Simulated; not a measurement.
# CaO (Lime, Fm-3m): modes against biaxial strain in the (111) plane

Aim: how do the optical modes of CaO (Lime, Fm-3m) shift and split under this strain?

Program: an electronic-structure code. Level of theory: DFT LDA, scalar-relativistic, plane waves, PAW; PAW set soft_1. Results are calculated unless marked as measured.

## Step 1: Starting point

It takes space group Fm-3m (No. 225, cubic). The conventional cell has a = 4.813 Å, b = 4.813 Å, c = 4.813 Å, α = 90.00°, β = 90.00°, γ = 90.00°. Nearest to O lie 6 Ca at 2.41 Å. Nearest to Ca lie 6 O at 2.41 Å. Farther neighbours and most contacts between anions are not listed.

Structure file:

```cif
data_structure
_symmetry_space_group_name_H-M 'P 1'
_symmetry_Int_Tables_number 1
_cell_length_a 3.4033
_cell_length_b 3.4033
_cell_length_c 3.4033
_cell_angle_alpha 60.000
_cell_angle_beta 60.000
_cell_angle_gamma 60.000
_cell_volume 27.87
loop_
_atom_site_label
_atom_site_type_symbol
_atom_site_fract_x
_atom_site_fract_y
_atom_site_fract_z
_atom_site_occupancy
O1 O 0.50000 0.50000 0.50000 1
Ca2 Ca 0.00000 0.00000 0.00000 1
```

## Step 2: Relaxation

Harmonic phonons are second derivatives at a point where the forces vanish, and they are wanted at zero stress, so atoms and cell are relaxed first.

Contents of input.yaml:

```yaml
crystal:
  lattice:
    - [0.0, 2.4065, 2.4065]
    - [2.4065, 0.0, 2.4065]
    - [2.4065, 2.4065, 0.0]
  atoms:
    - { symbol: O, position: [0.5, 0.5, 0.5] }
    - { symbol: Ca, position: [0.0, 0.0, 0.0] }
kpoints:
  mp_grid: { grid: [8, 8, 8] }
hamiltonian:
  xc: lda
  pseudopotentials: { kind: paw, paw: { folder: soft_1 }, xc_functional: pbe }
scf:
  occupations: { method: gaussian, width: 0.02 }
output:
  forces: true
  stress: true
  eigenvalues: true
relax:
  adjacent_minimum: "off"
  f_tol: 0.005
  max_steps: 80
  cell: { stress_tol: 0.05 }
```

Started as:

```bash
$ dft run input.yaml --threads 4 --pin off --max-ram 10240MiB --backend cpu --events-out ev --progress --plain --runs-dir out
```

Numbers of over 12 decimals in the logs are rounded to 6 here.

What it wrote:

```text
Engine: dft, x86_64-unknown-linux-gnu
Pseudopotentials: kind: paw
Pseudopotential: O, paw, valence charge 6, recommended cutoff 420 eV (normal), soft_1/O.paw
Pseudopotential: Ca, paw, valence charge 10, recommended cutoff 420 eV (normal), soft_1/Ca.paw
Functional definition: SPW92
  exchange = slater_x
  correlation = pw_c
Crystal: 2 atoms, lattice volume = 27.873 Å³
Basis set: ecut = 420 eV, 537 PW (Γ)
Bands: 12, of which v1, the nominal top of the filled ones, is band 8 counted from 1 (7 counted from 0)
Symmetry: 48 space group operations
Space group: Fm-3m (ITA 225), of the structure as read, at distance tolerance 3.0e-5 Å
k-points: 29 of 512
Non-local potential: O, projectors of the file, l = 0: 2, l = 1: 2, l = 2: 1
Non-local potential: Ca, projectors of the file, l = 0: 3, l = 1: 2, l = 2: 2
PAW form: soft (Blöchl's): semilocal exchange-correlation on the pseudo side does not see the compensation charge
PAW frozen core: O, regenerated for the run's functional, and the local potential with it (the file was generated under x = pbe(κ = 0.804, μ = 0.219515), c = pbe(β = 0.066725))
PAW frozen core: Ca, regenerated for the run's functional, and the local potential with it (the file was generated under x = pbe(κ = 0.804, μ = 0.219515), c = pbe(β = 0.066725))
PAW one-centre angular grid: O, 110 points (default); XC on 64 Gauss nodes
PAW one-centre angular grid: Ca, 110 points (default); XC on 64 Gauss nodes
Initial density: superposition of atomic densities (chi_scale 0.1, normalization cell, long waves kept (reshape's long-wave potential 0.00 eV rms))
Initial wavefunctions: pseudopotential atomic-orbital guess
Functional: x = slater, c = lda
SCF iter   1: F=—  HF=-2332.394860 eV  |F-HF|=—  |Δ(HF+E_count)|=         —  Δρ=1.15e-1  dr2=3.36e0  ethr=3.10e-3  ⟨swp⟩=7.2  Hψ=2448  notcnv=0
preconditioner: auto → none  [insulator: Δε(μ)=1.763 eV  Ē_g=17.369 eV  σ=0.020 eV  W_gap=1.00  n_scr=8 (ndim 8)  ℏωp=26.3 eV  f_vac=0.000  D(μ)=0.00/eV (n_scr^D=0)  ε∞_Penn≈3.3]
SCF iter   2: F=—  HF=-2331.595629 eV  |F-HF|=—  |Δ(HF+E_count)|=   7.99e-1  Δρ=2.03e-2  dr2=1.05e-1  ethr=3.10e-3  ⟨swp⟩=2.8  Hψ=962  notcnv=0
SCF iter   3: F=—  HF=-2331.597726 eV  |F-HF|=—  |Δ(HF+E_count)|=   2.10e-3  Δρ=9.25e-3  dr2=1.98e-2  ethr=6.59e-4  ⟨swp⟩=2.1  Hψ=466  notcnv=0
SCF iter   4: F=—  HF=-2331.603962 eV  |F-HF|=—  |Δ(HF+E_count)|=   6.24e-3  Δρ=7.47e-4  dr2=1.51e-4  ethr=1.24e-4  ⟨swp⟩=2.6  Hψ=551  notcnv=0
SCF iter   5: F=—  HF=-2331.603935 eV  |F-HF|=—  |Δ(HF+E_count)|=   2.72e-5  Δρ=1.42e-4  dr2=4.99e-6  ethr=9.42e-7  ⟨swp⟩=2.1  Hψ=666  notcnv=0
SCF iter   6: F=—  HF=-2331.603935 eV  |F-HF|=—  |Δ(HF+E_count)|=   6.08e-7  Δρ=3.46e-5  dr2=3.15e-7  ethr=3.12e-8  ⟨swp⟩=2.0  Hψ=435  notcnv=0
SCF iter   7: F=-2331.603935 eV  HF=-2331.603935 eV  |F-HF|=1.44e-8  |Δ(HF+E_count)|=   6.88e-8  Δρ=7.20e-6  dr2=1.57e-8  ethr=6.25e-10  ⟨swp⟩=4.8  Hψ=1470  notcnv=0
SCF 1 converged in 7 iterations: F = -2331.603935 eV  dr2 = 1.57e-8
  greatest PAW one-centre occupation: 0.996 electrons in one spin orbital (limit 2), on the Ca atom at site 1 (counted from 0), in its partial waves of l = 0
relax step   1: F+E_penalty+E_count = -2331.60393523 eV  Δ(F+E_penalty+E_count) = +0.000e0 eV  max|allowed force component| = 4.444e-29 eV/Å  Δτ_max = 0.0000 Å  P = -7.418 GPa  Ω = 27.873 Å³  (7 SCF iters, dr2 threshold 1.00e-7 eV, accepted)
Crystal: 2 atoms, lattice volume = 25.711 Å³
Basis set: ecut = 420 eV, 531 PW (Γ)
Initial density: handed on by an earlier stage of this run
Initial wavefunctions: those handed on with the density
iter 1 solved again at ethr=2.12e-5 eV; its pass at ethr=3.10e-3 eV (dr2=3.39e-3 eV) is discarded
SCF iter   1: F=—  HF=-2331.650133 eV  |F-HF|=—  |Δ(HF+E_count)|=         —  Δρ=4.23e-3  dr2=3.38e-3  ethr=2.12e-5  ⟨swp⟩=1.2  Hψ=2552  notcnv=0
preconditioner: auto → none  [insulator: Δε(μ)=3.435 eV  Ē_g=18.198 eV  σ=0.020 eV  W_gap=1.00  n_scr=8 (ndim 8)  ℏωp=27.4 eV  f_vac=0.000  D(μ)=0.00/eV (n_scr^D=0)  ε∞_Penn≈3.3]
SCF iter   2: F=—  HF=-2331.649264 eV  |F-HF|=—  |Δ(HF+E_count)|=   8.69e-4  Δρ=1.56e-3  dr2=5.34e-4  ethr=2.11e-5  ⟨swp⟩=2.9  Hψ=684  notcnv=0
SCF iter   3: F=—  HF=-2331.649317 eV  |F-HF|=—  |Δ(HF+E_count)|=   5.39e-5  Δρ=1.59e-3  dr2=4.87e-4  ethr=3.34e-6  ⟨swp⟩=2.7  Hψ=638  notcnv=0
SCF iter   4: F=—  HF=-2331.649233 eV  |F-HF|=—  |Δ(HF+E_count)|=   8.48e-5  Δρ=3.18e-4  dr2=1.31e-5  ethr=3.04e-6  ⟨swp⟩=2.0  Hψ=445  notcnv=0
SCF iter   5: F=—  HF=-2331.649236 eV  |F-HF|=—  |Δ(HF+E_count)|=   3.77e-6  Δρ=3.61e-5  dr2=1.25e-7  ethr=1.25e-9  ⟨swp⟩=3.0  Hψ=1382  notcnv=0
SCF iter   6: F=-2331.649236 eV  HF=-2331.649236 eV  |F-HF|=1.77e-10  |Δ(HF+E_count)|=   5.68e-8  Δρ=1.70e-6  dr2=3.43e-10  ethr=7.79e-10  ⟨swp⟩=2.4  Hψ=1101  notcnv=0
SCF 2 converged in 6 iterations: F = -2331.649236 eV  dr2 = 3.43e-10
relax step   2: F+E_penalty+E_count = -2331.64923646 eV  Δ(F+E_penalty+E_count) = -4.530e-2 eV  max|allowed force component| = 2.695e-30 eV/Å  Δτ_max = 0.0000 Å  P = +2.123 GPa  Ω = 25.711 Å³  energy of the carried Pulay correction = +5.052e-3 eV  (6 SCF iters, dr2 threshold 2.00e-7 eV, accepted)
Crystal: 2 atoms, lattice volume = 26.163 Å³
iter 1 solved again at ethr=1.43e-6 eV; its pass at ethr=3.10e-3 eV (dr2=2.29e-4 eV) is discarded
SCF iter   1: F=—  HF=-2331.650837 eV  |F-HF|=—  |Δ(HF+E_count)|=         —  Δρ=1.03e-3  dr2=2.01e-4  ethr=1.43e-6  ⟨swp⟩=1.7  Hψ=2494  notcnv=0
preconditioner: auto → none  [insulator: Δε(μ)=3.448 eV  Ē_g=18.123 eV  σ=0.020 eV  W_gap=1.00  n_scr=8 (ndim 8)  ℏωp=27.2 eV  f_vac=0.000  D(μ)=0.00/eV (n_scr^D=0)  ε∞_Penn≈3.2]
SCF iter   2: F=—  HF=-2331.650793 eV  |F-HF|=—  |Δ(HF+E_count)|=   4.44e-5  Δρ=4.22e-4  dr2=4.54e-5  ethr=1.26e-6  ⟨swp⟩=2.8  Hψ=636  notcnv=0
SCF iter   3: F=—  HF=-2331.650789 eV  |F-HF|=—  |Δ(HF+E_count)|=   3.19e-6  Δρ=4.00e-4  dr2=3.09e-5  ethr=2.84e-7  ⟨swp⟩=2.1  Hψ=458  notcnv=0
SCF iter   4: F=—  HF=-2331.650784 eV  |F-HF|=—  |Δ(HF+E_count)|=   4.98e-6  Δρ=7.62e-5  dr2=7.38e-7  ethr=1.93e-7  ⟨swp⟩=2.0  Hψ=435  notcnv=0
SCF iter   5: F=-2331.650785 eV  HF=-2331.650785 eV  |F-HF|=7.68e-10  |Δ(HF+E_count)|=   1.92e-7  Δρ=7.87e-6  dr2=5.32e-9  ethr=1.25e-9  ⟨swp⟩=5.0  Hψ=1614  notcnv=0
SCF 3 converged in 5 iterations: F = -2331.650785 eV  dr2 = 5.32e-9
relax step   3: F+E_penalty+E_count = -2331.65078455 eV  Δ(F+E_penalty+E_count) = -1.548e-3 eV  max|allowed force component| = 7.198e-30 eV/Å  Δτ_max = 0.0000 Å  P = -0.217 GPa  Ω = 26.163 Å³  energy of the carried Pulay correction = +3.964e-3 eV  (5 SCF iters, dr2 threshold 2.00e-7 eV, accepted)
[...]
relax step   4: F+E_penalty+E_count = -2331.65091616 eV  Δ(F+E_penalty+E_count) = -1.316e-4 eV  max|allowed force component| = 5.719e-30 eV/Å  Δτ_max = 0.0000 Å  P = -0.005 GPa  Ω = 26.120 Å³  energy of the carried Pulay correction = +4.066e-3 eV  (4 SCF iters, dr2 threshold 1.18e-7 eV, accepted)
[...]
relax step   5: F+E_penalty+E_count = -2331.64799576 eV  Δ(F+E_penalty+E_count) = +2.920e-3 eV  max|allowed force component| = 6.804e-30 eV/Å  Δτ_max = 0.0000 Å  P = -0.211 GPa  Ω = 26.120 Å³  stress off target by 2.11e-1 GPa  SCF on the basis re-selected at this cell (its energy is not comparable with the rows above)  (7 SCF iters)
[...]
relax step   6: F+E_penalty+E_count = -2331.64812393 eV  Δ(F+E_penalty+E_count) = -1.282e-4 eV  max|allowed force component| = 1.072e-29 eV/Å  Δτ_max = 0.0000 Å  P = +0.001 GPa  Ω = 26.078 Å³  energy of the carried Pulay correction = +1.005e-4 eV  (4 SCF iters, dr2 threshold 1.11e-7 eV, accepted)
iter 1 solved again at ethr=1.74e-6 eV; its pass at ethr=3.10e-3 eV (dr2=2.78e-4 eV) is discarded
SCF iter   1: F=—  HF=-2331.648078 eV  |F-HF|=—  |Δ(HF+E_count)|=         —  Δρ=8.52e-6  dr2=1.05e-8  ethr=1.74e-6  ⟨swp⟩=2.3  Hψ=3245  notcnv=0
eigensolver tolerance schedule: the retry pair's looser diagonalisation over-reported the residual by 26600.45 of it (diagonalisation noise at an unbounded share of the residual, at the tolerance the schedule requests for it); recorded, not acted on — ethr = c·dr2/N_el stays at c = 1.0e-1
SCF iter   2: F=—  HF=-2331.648079 eV  |F-HF|=—  |Δ(HF+E_count)|=   5.76e-7  Δρ=8.62e-6  dr2=1.68e-8  ethr=6.54e-11  ⟨swp⟩=3.0  Hψ=680  notcnv=0
SCF iter   3: F=—  HF=-2331.648079 eV  |F-HF|=—  |Δ(HF+E_count)|=   3.27e-9  Δρ=2.85e-6  dr2=9.15e-10  ethr=6.54e-11  ⟨swp⟩=2.0  Hψ=439  notcnv=0
SCF iter   4: F=—  HF=-2331.648079 eV  |F-HF|=—  |Δ(HF+E_count)|=  3.22e-10  Δρ=1.67e-6  dr2=6.28e-10  ethr=5.72e-12  ⟨swp⟩=2.0  Hψ=570  notcnv=0
SCF iter   5: F=—  HF=-2331.648079 eV  |F-HF|=—  |Δ(HF+E_count)|=  1.56e-10  Δρ=7.96e-7  dr2=1.43e-10  ethr=3.92e-12  ⟨swp⟩=1.9  Hψ=495  notcnv=0
SCF iter   6: F=-2331.648079 eV  HF=-2331.648079 eV  |F-HF|=4.55e-13  |Δ(HF+E_count)|=  4.18e-11  Δρ=7.00e-8  dr2=9.71e-13  ethr=1.00e-12  ⟨swp⟩=3.4  Hψ=1445  notcnv=0
SCF 7 converged in 6 iterations: F = -2331.648079 eV  dr2 = 9.71e-13
relax step   7: F+E_penalty+E_count = -2331.64807873 eV  Δ(F+E_penalty+E_count) = +4.520e-5 eV  max|allowed force component| = 7.067e-30 eV/Å  Δτ_max = 0.0000 Å  P = -0.003 GPa  Ω = 26.078 Å³  stress off target by 2.75e-3 GPa  SCF on the basis re-selected at this cell (its energy is not comparable with the rows above)  (6 SCF iters)
basis re-selected at this cell: Δ(F+E_penalty+E_count) = +4.520e-5 eV, ΔP = -0.004 GPa vs the last step (what re-selecting the basis moved, of the pressure what is left beyond the Pulay correction that the steps carried, after the strain that the cell walked since its last selection, with what the two solves' SCF thresholds leave and, on support functions, any second-order correction that the steps lacked; it is no m [...]
SCF converged after 6 iterations
Free energy (F): -2331.648079 eV
Harris-Foulkes:  -2331.648079 eV  (|F-HF|=4.55e-13)
Internal energy: -2331.648079 eV  (E = F + TS)
E sigma→0 (E₀):  -2331.648079 eV
Fermi energy:    9.732088 eV
--- Per-component energies (eV) ---
  E_band       = -91.442280
  E_kinetic    = 425.273868
  E_local      = -860.332087  (includes V_loc(G=0)·N_el)
  E_nonlocal   = 147.946586
  E_hartree    = 282.393565
  E_xc         = -198.969510
  E_vxc        = -251.549526  (∫ρ·V_xc dr)
  E_paw        = -974.639263  (= ΣΔE_a)
  E_vpaw       = -117.569034  (= ΣTr[D̂ρ^β])
  E_aug_tail   = 0.000787  (compensation charges beyond the density's cutoff)
  E_ewald      = -1153.702112
  E_core_change = 0.380088  (= ΣΔE_core)
  E_smearing   = -0.000000  (= −TS)
  E_closure    = -0.000000  (closes the sum)
  Σ components = -2331.648079   (vs F -2331.648079, Δ=0.00e0)
--- Forces (eV/Å), atoms counted from 1 ---
  atom   1  O      0.00000000    -0.00000000     0.00000000
  atom   2  Ca     0.00000000     0.00000000     0.00000000
  max |Σ_I F_I| component: 1.43e-29 eV/Å
--- Stress (GPa, compression-positive) ---
       -0.002748      -0.000000      -0.000000
       -0.000000      -0.002748      -0.000000
       -0.000000      -0.000000      -0.002748
  P = ⅓ Tr σ = -0.0027 GPa (-0.027 kbar)
--- Band table (eV; the first three rows and the last of 29) ---
  k-point 0: bands = [... 4 lower, -7.3202, 8.0078, 8.0078, 8.0078, 13.0990, 14.2775, 14.2775, 14.2775]
  k-point 1: bands = [... 4 lower, -7.0142, 7.4393, 7.7681, 7.7681, 13.7918, 14.2416, 14.5682, 14.5682]
  k-point 2: bands = [... 4 lower, -6.4388, 6.3622, 7.2602, 7.2602, 14.3292, 15.2787, 15.3343, 15.3343]
  k-point 28: bands = [... 4 lower, -6.5413, 6.5980, 6.9379, 6.9379, 14.3960, 14.3960, 16.8291, 17.9781]
--- Relaxed structure (5 steps of the walk, 5 accepted, 2 SCFs on fresh bases) ---
  F+E_penalty+E_count = -2331.64807873 eV   max|allowed force component| = 7.067e-30 eV/Å   (the final SCF, on the basis selected at the relaxed cell)
  cell:  # Å, volume = 26.0779 Å³
    - [0, 2.353681, 2.353681]
    - [2.353681, 0, 2.353681]
    - [2.353681, 2.353681, 0]
  atoms:
    - { symbol: O, position: [0.5, 0.5, 0.5] }
    - { symbol: Ca, position: [0, 0, 0] }
```

The job ended after 4.9 s (4 threads of Intel Xeon at 2.50GHz (Skylake/Cascade Lake), shared host; peak memory 0.31 GiB; 12 s of CPU time).

Step by step:

```
step  energy less that of the first step (eV)  largest force component (eV/Å)  pressure (GPa)  volume (Å³)
   1                                   0.0000                          0.0000           -7.42        27.87
   2                                  -0.0453                          0.0000            2.12        25.71
   3                                  -0.0468                          0.0000           -0.22        26.16
   4                                  -0.0470                          0.0000           -0.01        26.12
  5*                                  -0.0441                          0.0000           -0.21        26.12
   6                                  -0.0442                          0.0000            0.00        26.08
  7*                                  -0.0441                          0.0000            0.00        26.08
```

Relaxation steps marked * repeat the geometry before them on a plane-wave basis chosen anew for their cell, so energy and pressure can jump there.

Forces are held to the 48 operations that the run works with; a distortion that breaks them can't arise in this run.

```
conventional cell, symmetrised  before  after  change
                         a (Å)   4.813  4.707  -2.2 %
                         b (Å)   4.813  4.707  -2.2 %
                         c (Å)   4.813  4.707  -2.2 %
              volume (Å³/atom)   13.94  13.04  -6.4 %
```

The relaxed structure:

```xyz
2
Lattice="0.0000 2.3537 2.3537 2.3537 0.0000 2.3537 2.3537 2.3537 0.0000" Properties=species:S:1:pos:R:3 pbc="T T T"
O     2.3537    2.3537    2.3537
Ca    0.0000    0.0000    0.0000
```

This step gave:

- pressure: -0.002748 GPa
- gap on the k-mesh: 3.449 eV
- volume per atom: 13.04 Å³

In this step the volume went from 13.94 to 13.04 Å³/atom.

## Step 3: Tight relaxation

Phonons need small forces and stress, so the relaxation is finished with tight tolerances on 8×8×8 k points.

input.yaml, the sections that differ from step 2:

```yaml
crystal:
  lattice:
    - [0.0, 2.3536805521, 2.3536805521]
    - [2.3536805521, 0.0, 2.3536805521]
    - [2.3536805521, 2.3536805521, 0.0]
  atoms:
    - { symbol: O, position: [0.5, 0.5, 0.5] }
    - { symbol: Ca, position: [0.0, 0.0, 0.0] }
scf:
  occupations: { method: fixed }
relax:
  adjacent_minimum: "off"
  f_tol: 0.001
  max_steps: 60
  cell: { stress_tol: 0.01 }
# kpoints, hamiltonian, output: as in step 2
```

What it wrote:

```text
[...]
Crystal: 2 atoms, lattice volume = 26.078 Å³
Basis set: ecut = 420 eV, 531 PW (Γ)
Bands: 12, of which v1, the nominal top of the filled ones, is band 8 counted from 1 (7 counted from 0)
Symmetry: 48 space group operations
[...]
k-points: 29 of 512
[...]
k-point 28: bands = [... 4 lower, -6.5413, 6.5980, 6.9379, 6.9379, 14.3960, 14.3960, 16.8291, 17.9781]
--- Relaxed structure (1 steps of the walk, 1 accepted, 1 SCFs on fresh bases) ---
[...]
cell:  # Å, volume = 26.0779 Å³
    - [0.0, 2.3536805521, 2.3536805521]
    - [2.3536805521, 0.0, 2.3536805521]
    - [2.3536805521, 2.3536805521, 0.0]
  atoms:
    - { symbol: O, position: [0.5, 0.5, 0.5] }
    - { symbol: Ca, position: [0.0, 0.0, 0.0] }
[key lines of the parts left out:]
SCF converged after 6 iterations
Free energy (F): -2331.648079 eV
Fermi energy:    8.007814 eV
P = ⅓ Tr σ = -0.0028 GPa (-0.028 kbar)
```

Elapsed: 1.5 s, on 4 threads; peak memory 0.3 GiB; 3.7 s of CPU time.

Little changed from the start: no atom moved by 0.005 Å and no cell edge by 0.1 %.

This step gave:

* pressure: -0.002753 GPa

The forces vanish by symmetry and the pressure is -0.003 GPa, within the tolerances set. The cell now holds 13.04 Å³/atom.

[end of part 1 of 3]

[Logs are printed without paths, hosts, clocks, repeated set-up lines and the standing remarks that a program may print on its own settings, such as how far it seeks lower states.]

[Hosts, paths, dates, database ids (printed as entryN), source tags and the programs' standing remarks are cut or masked in the printed files.]
